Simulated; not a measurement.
# Magnetic state of Gd (Gadolinium) from several starts, part 2 of 2

Aim: find out whether Gd (Gadolinium) carries moments, and which collinear order costs least.

Plane-wave spin-polarised DFT; first run at PBEsol with U = 3.6 eV on Gd f; each input names its own settings.

So far, largest site moment (μB): step 2 (start 1: ferro ++) 7.43; step 3 (antiferromagnetic, start moments [7.0, -7.0] μB, initial order …) 7.35.

In doubt: couplings from runs with rigid moments are approximate, which bears on exchange couplings and what follows from them.

**4. Start 3: antiferro q=(0,0,1/2) +−+−**

Level of this step: PBEsol with U = 3.6 eV on Gd f; plane-wave spin-polarised DFT, collinear, default PAW files, self-consistent single point.

Wavevectors q are in fractions of the reciprocal vectors of the first cell as typed.

This order needs a doubled cell of 4 atoms.

input.yaml reads:

```yaml
crystal:
  lattice:
    - [3.636, 0.0, 0.0]
    - [-1.818, 3.1488683682, 0.0]
    - [0.0, 0.0, 11.5652]
  atoms:
    - { symbol: Gd, position: [0.3333333333, 0.6666666667, 0.125], spin: 7.0 }
    - { symbol: Gd, position: [0.3333333333, 0.6666666667, 0.625], spin: -7.0 }
    - { symbol: Gd, position: [0.6666666667, 0.3333333333, 0.375], spin: 7.0 }
    - { symbol: Gd, position: [0.6666666667, 0.3333333333, 0.875], spin: -7.0 }
magnetization:
  spin_polarized: true
kpoints:
  mp_grid: { grid: [14, 14, 4] }
hamiltonian:
  xc: pbesol
  hubbard: { sites: [{ species: Gd, l: f, u_eff: 3.6 }] }
scf:
  occupations: { method: fermi_dirac, width: 0.15 }
  lower_state_search: "off"
checkpoint:
  write: ground.run
  compress: false
  write_wavefunctions: false
  write_every: 100000
```

Started as:

```bash
$ dft run input.yaml --threads 2 --pin off --max-ram 5120MiB --backend cpu --events-out ev --progress --plain --runs-dir out
```

Numbers of over 12 decimals in the logs are rounded to 6 here.

Log:

```text
[...]
Crystal: 4 atoms, lattice volume = 132.413 Å³
Basis set: ecut = 420 eV, 2547 PW (Γ)
Bands: 60, of which v1, the nominal top of the filled ones, is band 36 counted from 1 (35 counted from 0)
Symmetry: 12 space group operations
[...]
k-points: 88 of 784
[...]
Starting moments: Σ|m| = 28 μB on 4 of 4 sites
[...]
k-point 1 ↑: bands = [... 32 lower, 9.4461, 10.2071, 12.7629, 13.1167, 13.2887, 13.2887, 13.3993, 13.4905, ... 21 higher]
  k-point 2 ↑: bands = [... 32 lower, 9.6295, 10.2210, 12.8413, 13.0644, 13.2832, 13.2832, 13.3599, 13.4937, ... 21 higher]
  k-point 87 ↓: bands = [... 32 lower, 11.4171, 11.6319, 11.6388, 11.7011, 11.8133, 12.1577, 12.9686, 12.9778, ... 21 higher]
Occupation matrices written to <dir>
[key lines of the parts left out:]
SCF converged after 16 iterations (14 of them on 60 bands)
Magnetization: 0.0000 μB (36.0000 up, 36.0000 down)
Free energy (F): -36911.685836 eV
Fermi energy:    12.159003 eV
```

It took 57 s on 2 threads of Arm Neoverse V1, shared host; peak memory 1.2 GiB.

Site moment by atom:

```
atom  site moment (μB)
 Gd1              7.41
 Gd2             -7.41
 Gd3              7.41
 Gd4             -7.41
```

The run ends antiferromagnetic, with moments up to 7.41 μB, 6.15 meV an atom above the first run in free energy.

**5. Start 4: antiferro q=(0,1/2,1/2) +−+−**

This order needs a doubled cell of 4 atoms.

This run holds the same structure in another cell (b 3.636 → 7.272 Å, c 11.565 → 6.831 Å, α 90.0 → 57.8°, β 90.0 → 105.4°).

input.yaml, the sections that differ from step 4:

```yaml
crystal:
  lattice:
    - [3.636, 0.0, 0.0]
    - [-3.636, 6.2977367364, 0.0]
    - [-1.818, 3.1488683682, 5.7826]
  atoms:
    - { symbol: Gd, position: [0.3333333333, 0.2083333333, 0.25], spin: 7.0 }
    - { symbol: Gd, position: [0.3333333333, 0.7083333333, 0.25], spin: -7.0 }
    - { symbol: Gd, position: [0.6666666667, 0.7916666666, 0.75], spin: 7.0 }
    - { symbol: Gd, position: [0.6666666667, 0.2916666666, 0.75], spin: -7.0 }
kpoints:
  mp_grid: { grid: [16, 8, 16] }
# magnetization, hamiltonian, scf, checkpoint: as in step 4
```

Log:

```text
Gd: projections on atomic orbitals take those of the free atom [Kr 4d10] 4f7 5s2 5p6 5d1 6s2, of charge +0.00 (hamiltonian.pseudopotentials.projection_atoms); the dataset's partial waves leave at most 2.5e-4 of an orbital's norm unspanned inside its sphere
band count auto-derived: 61, from the close of a first SCF at 60 (N_el = 72.0; filled up to band 36; 60 by the electrons, moments and atoms)
Engine: dft, aarch64-unknown-linux-gnu
Pseudopotentials: kind: paw
Pseudopotential: Gd, paw, valence charge 18, recommended cutoff 420 eV (normal), Gd.paw
[...]
SCF iter  14: F=—  HF=-36911.638541 eV  |F-HF|=—  |Δ(HF+E_count)|=   3.16e-5  Δρ=8.97e-5 (↑8.97e-5 ↓8.97e-5)  dr2=1.00e-5  dr2_m=7.80e-6  M=0.000 μB ∫|m|=29.949 μB  β_m=0.68  ethr=7.23e-9  ⟨swp⟩=6.0  Hψ=98728  notcnv=0
SCF iter  15: F=—  HF=-36911.638549 eV  |F-HF|=—  |Δ(HF+E_count)|=   7.49e-6  Δρ=3.66e-5 (↑3.66e-5 ↓3.66e-5)  dr2=9.16e-7  dr2_m=1.50e-6  M=0.000 μB ∫|m|=29.946 μB  β_m=0.80  ethr=7.23e-9  ⟨swp⟩=4.9  Hψ=91319  notcnv=0
SCF iter  16: F=—  HF=-36911.638554 eV  |F-HF|=—  |Δ(HF+E_count)|=   5.57e-6  Δρ=1.72e-5 (↑1.72e-5 ↓1.72e-5)  dr2=2.48e-7  dr2_m=3.28e-7  M=0.000 μB ∫|m|=29.943 μB  β_m=0.90  ethr=1.27e-9  ⟨swp⟩=6.3  Hψ=84722  notcnv=0
```

Run time: 6.3 min. Hardware: 2 threads; peak memory 4.6 GiB.

Residual by cycle:

cycle, log10 residual and a bar from the least value:
```
        1        0.7 ##############################
        2        0.3 ############################
        4       -1.1 #######################
        5       -1.5 #####################
        6       -1.8 ####################
        8       -3.8 ############
        9       -3.3 #############
       11       -3.8 ############
       12       -4.5 #########
       13       -5.3 #####
       15       -6.0 ##
       16       -6.6
```

The run was cut off at its time limit.

After 16 cycles the residual stands at 2.5e-7.

**6. Order 5, typed as antiferro q=(0,1/2,0) +−+−**

A self-consistent run from these starting moments shows which magnetic state they lead to.

The cell is doubled to 4 atoms to hold this order.

This run holds the same structure in another cell (b 3.636 → 7.272 Å, c 11.565 → 5.783 Å).

input.yaml, the sections that differ from step 5:

```yaml
crystal:
  lattice:
    - [3.636, 0.0, 0.0]
    - [-3.636, 6.2977367364, 0.0]
    - [0.0, 0.0, 5.7826]
  atoms:
    - { symbol: Gd, position: [0.3333333333, 0.3333333334, 0.25], spin: 7.0 }
    - { symbol: Gd, position: [0.3333333333, 0.8333333333, 0.25], spin: -7.0 }
    - { symbol: Gd, position: [0.6666666667, 0.1666666666, 0.75], spin: 7.0 }
    - { symbol: Gd, position: [0.6666666667, 0.6666666666, 0.75], spin: -7.0 }
kpoints:
  mp_grid: { grid: [14, 7, 8] }
# magnetization, hamiltonian, scf, checkpoint: as in step 5
```

Log:

```text
[...]
Crystal: 4 atoms, lattice volume = 132.413 Å³
Basis set: ecut = 420 eV, 2599 PW (Γ)
Bands: 60, of which v1, the nominal top of the filled ones, is band 36 counted from 1 (35 counted from 0)
Symmetry: 8 space group operations
[...]
k-points: 160 of 784
[...]
Starting moments: Σ|m| = 28 μB on 4 of 4 sites
[...]
k-point 1 ↑: bands = [... 32 lower, 10.3162, 10.7957, 11.4071, 12.2051, 13.2151, 13.4550, 13.6109, 13.7807, ... 21 higher]
  k-point 2 ↑: bands = [... 32 lower, 10.1667, 10.7616, 11.8699, 11.8707, 13.0142, 13.3488, 13.5042, 13.7571, ... 21 higher]
  k-point 159 ↓: bands = [... 32 lower, 11.1457, 11.1457, 12.1412, 12.1412, 12.4528, 12.4528, 12.7040, 12.7040, ... 21 higher]
Occupation matrices written to <dir>
[key lines of the parts left out:]
SCF converged after 15 iterations (13 of them on 60 bands)
Magnetization: 0.0000 μB (36.0000 up, 36.0000 down)
Free energy (F): -36911.654042 eV
Fermi energy:    12.114308 eV
```

Wall time 3.4 min (2 threads); peak memory 2.1 GiB.

The run ends antiferromagnetic, with moments up to 7.36 μB, 14.1 meV an atom above the first run in free energy.

**7. Run 6 (antiferro q=(0,1/2,0) +−−+)**

This order needs a doubled cell of 4 atoms.

input.yaml, the sections that differ from step 6:

```yaml
crystal:
  lattice:
    - [3.636, 0.0, 0.0]
    - [-3.636, 6.2977367364, 0.0]
    - [0.0, 0.0, 5.7826]
  atoms:
    - { symbol: Gd, position: [0.3333333333, 0.3333333334, 0.25], spin: 7.0 }
    - { symbol: Gd, position: [0.3333333333, 0.8333333333, 0.25], spin: -7.0 }
    - { symbol: Gd, position: [0.6666666667, 0.1666666666, 0.75], spin: -7.0 }
    - { symbol: Gd, position: [0.6666666667, 0.6666666666, 0.75], spin: 7.0 }
# magnetization, kpoints, hamiltonian, scf, checkpoint: as in step 6
```

Log:

```text
[...]
Crystal: 4 atoms, lattice volume = 132.413 Å³
Basis set: ecut = 420 eV, 2599 PW (Γ)
Bands: 60, of which v1, the nominal top of the filled ones, is band 36 counted from 1 (35 counted from 0)
Symmetry: 8 space group operations
[...]
k-points: 160 of 784
[...]
Starting moments: Σ|m| = 28 μB on 4 of 4 sites
[...]
k-point 1 ↑: bands = [... 32 lower, 10.3193, 10.7304, 11.3672, 12.1997, 13.3379, 13.5876, 13.6086, 13.6393, ... 21 higher]
  k-point 2 ↑: bands = [... 32 lower, 10.1870, 10.7264, 11.8082, 11.8665, 13.0234, 13.5611, 13.5686, 13.6583, ... 21 higher]
  k-point 159 ↓: bands = [... 32 lower, 10.9146, 10.9146, 12.2152, 12.2152, 12.3197, 12.3197, 12.7127, 12.7127, ... 21 higher]
Occupation matrices written to <dir>
[key lines of the parts left out:]
SCF converged after 14 iterations (12 of them on 60 bands)
Magnetization: 0.0000 μB (36.0000 up, 36.0000 down)
Free energy (F): -36911.604888 eV
Fermi energy:    12.105657 eV
```

Run time: 3.2 min. Hardware: 2 threads; peak memory 2.1 GiB.

The run ends antiferromagnetic, with moments up to 7.28 μB, 26.4 meV an atom above the first run in free energy.

**8. Ranking**

Lowest of the starts tried; no proof of the ground state. Ranking, by row:

```
               typed order        final state  order kept  energy over the lowest (meV an atom)  energy (meV a magnetic atom)  largest moment (μB)  net moment (μB a cell)  atoms
                  ferro ++      ferromagnetic         yes                                     0                             0                7.431                   15.42      2
antiferro q=(0,0,1/2) +-+-  antiferromagnetic         yes                                 6.151                         6.151                7.408                       0      4
              antiferro +-  antiferromagnetic         yes                                 12.99                         12.99                7.346                       0      2
antiferro q=(0,1/2,0) +-+-  antiferromagnetic         yes                                  14.1                          14.1                 7.36                       0      4
antiferro q=(0,1/2,0) +--+  antiferromagnetic         yes                                 26.39                         26.39                7.284                       0      4
```

**9. Check by the couplings**

Couplings from a run on the lowest state (rigid moments), the nearest shells, then any above a tenth of the largest J:

```
 pair  distance (Å)  mean J (meV)  range within the shell (meV)
Gd–Gd          3.57          3.24                             0
Gd–Gd          3.64          3.85                             0
Gd–Gd          5.10        -0.461                             0
Gd–Gd          5.78        -0.330                             0
Gd–Gd          6.26         0.152                             0
Gd–Gd          6.30         0.234                             0
Gd–Gd          6.83       -0.0523                             0
Gd–Gd          7.27       -0.0224                             0
```

With E = −Σ J e·e over ordered pairs, summed pair by pair out to 11.48 Å, the orders cost (meV a magnetic atom):

```
               typed order  self-consistent  from the couplings
                  ferro ++              0.0                 0.0
antiferro q=(0,0,1/2) +-+-              6.2                22.2
              antiferro +-             13.0                43.0
antiferro q=(0,1/2,0) +-+-             14.1                43.4
antiferro q=(0,1/2,0) +--+             26.4                66.9
```

**10. Results**

```yaml
lowest_state_found: ferromagnetic (typed ferro ++)
largest_site_moment_in_that_state: 7.43 μB
net_moment_a_cell_in_that_state: 15.4 μB
next_state: antiferromagnetic, 6.15 meV a magnetic atom higher
```

What this shows: Of the runs that finished, the ferromagnetic state from the start «ferro ++» lies lowest, with moments up to 7.43 μB, 6.2 meV a magnetic atom below the next, an antiferromagnetic state. The moments on Gd change by no more than 2 % between the orders, so they keep their size. The couplings rank the orders as the self-consistent runs do, but miss their sizes by more than the largest. Not in the ranking, since the run did not finish: «antiferro q=(0,1/2,1/2) +−+−». These are free energies at a smearing of 0.15 eV; extrapolated to zero width the step to the next state is 14.2 meV a magnetic atom.

To bear in mind: Only free energies at a smearing of 0.15 eV are compared; with states at the Fermi level the differences shift at zero width. Only 5 distinct end states were reached, which is no proof of the ground state: further patterns and wavevectors are not in the ranking. The cell is a database entry; whether it is the phase that this substance takes at low temperature was not checked, so the results belong to this structure alone. The program's own search for lower states was off in the run that this rests on. The 4f shell is half filled, so it carries no orbital moment to first order.

[Logs and program files are shortened in this print: banners, set-up blocks, solver, clock and traceback lines can be left out without a mark of their own.]

[Logs are printed without paths, hosts, clocks, repeated set-up lines and the standing remarks that a program may print on its own settings, such as how far it seeks lower states.]

[Hosts, paths, dates, database ids (printed as entryN), source tags and the programs' standing remarks are cut or masked in the printed files.]

[Where a cell is said to come from a database of computed structures, the database is the Materials Project.]
